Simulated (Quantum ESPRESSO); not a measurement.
```cif
data_sr
_symmetry_space_group_name_H-M 'P 1'
_symmetry_Int_Tables_number 1
_cell_length_a 4.3025
_cell_length_b 4.3025
_cell_length_c 30.5650
_cell_angle_alpha 90.000
_cell_angle_beta 90.000
_cell_angle_gamma 60.000
_cell_volume 490.01
loop_
_atom_site_label
_atom_site_type_symbol
_atom_site_fract_x
_atom_site_fract_y
_atom_site_fract_z
_atom_site_occupancy
Sr1 Sr 0.00000 0.00000 0.77595 1
Sr2 Sr 0.33333 0.33333 0.66789 1
Sr3 Sr 0.66667 0.66667 0.55747 1
Sr4 Sr 0.00000 0.00000 0.44253 1
Sr5 Sr 0.33333 0.33333 0.33211 1
Sr6 Sr 0.66667 0.66667 0.22405 1
_calc_subject 'The (111) face of fcc Sr (6-atom slab): surface electronic structure'
_calc_method 'DFT, PBEsol, plane waves, ultrasoft GBRV pseudopotentials, scalar-relativistic (and 1 further level or step)'
_calc_program 'Quantum ESPRESSO 7.5'
_calc_settings_of_one_run 'cutoff 544.2 eV, 12×12×1 k-mesh, fd occupations, smearing width 0.05 eV, gbrv-pbesol-1.5, 48 bands, spectral half width 0.2 eV, supercell matrix ([1, 0, 0], [0, 1, 0], [0, 0, 1]), weights of the smooth orbitals' plane-wave coefficients, renormalised'
_calc_work_function '2.60 eV'
_calc_states_held_at_the_top '0.29 eV at Γ (37 % on each face); 0.60 eV at M (49 % on each face); 1.19 eV at K (40 % on each face); 1.24 eV at K (37 % on each face)'
```

Wall times in the study that this comes from, which may hold more runs than are used here (PBEsol, Sr, 6 atoms, cutoff 544.2 eV), on shared hosts:

| program | run | k-mesh | hardware | wall time |
| --- | --- | --- | --- | --- |
| Quantum ESPRESSO's pw.x | relaxation of atoms | 12×12×1 | 4 MPI ranks of Intel Xeon Platinum 8488C (Sapphire Rapids) | 19 min |
| Quantum ESPRESSO's pw.x | SCF | 12×12×1 | 4 MPI ranks of Intel Xeon Platinum 8488C (Sapphire Rapids) | 88 s |
| Quantum ESPRESSO's pp.x and average.x | post-processing | 12×12×1 | 1 thread of Intel Xeon Platinum 8488C (Sapphire Rapids) | 3.8 s |
| Quantum ESPRESSO's pw.x | bands at fixed density | – | 4 MPI ranks of Intel Xeon Platinum 8488C (Sapphire Rapids) | 2.2 min |
| Quantum ESPRESSO's pw.x | SCF (altered settings) | 12×12×1 | 4 MPI ranks of Intel Xeon Platinum 8488C (Sapphire Rapids) | 1.9 min |
| Quantum ESPRESSO's pp.x and average.x | post-processing (altered settings) | 12×12×1 | 1 thread of Intel Xeon Platinum 8488C (Sapphire Rapids) | 3.8 s |

Each time is that of one step. Some steps read the files of earlier runs, which need not all be listed here.

[Logs are printed without paths, hosts, clocks, repeated set-up lines and the standing remarks that a program may print on its own settings, such as how far it seeks lower states.]

[Hosts, paths, dates, database ids (printed as entryN), source tags and the programs' standing remarks are cut or masked in the printed files.]

[Maps of the electrostatic potential energy from the unnamed code leave out the sawtooth potential of an applied field or a dipole correction, so their vacuum need not be flat; work functions include it.]
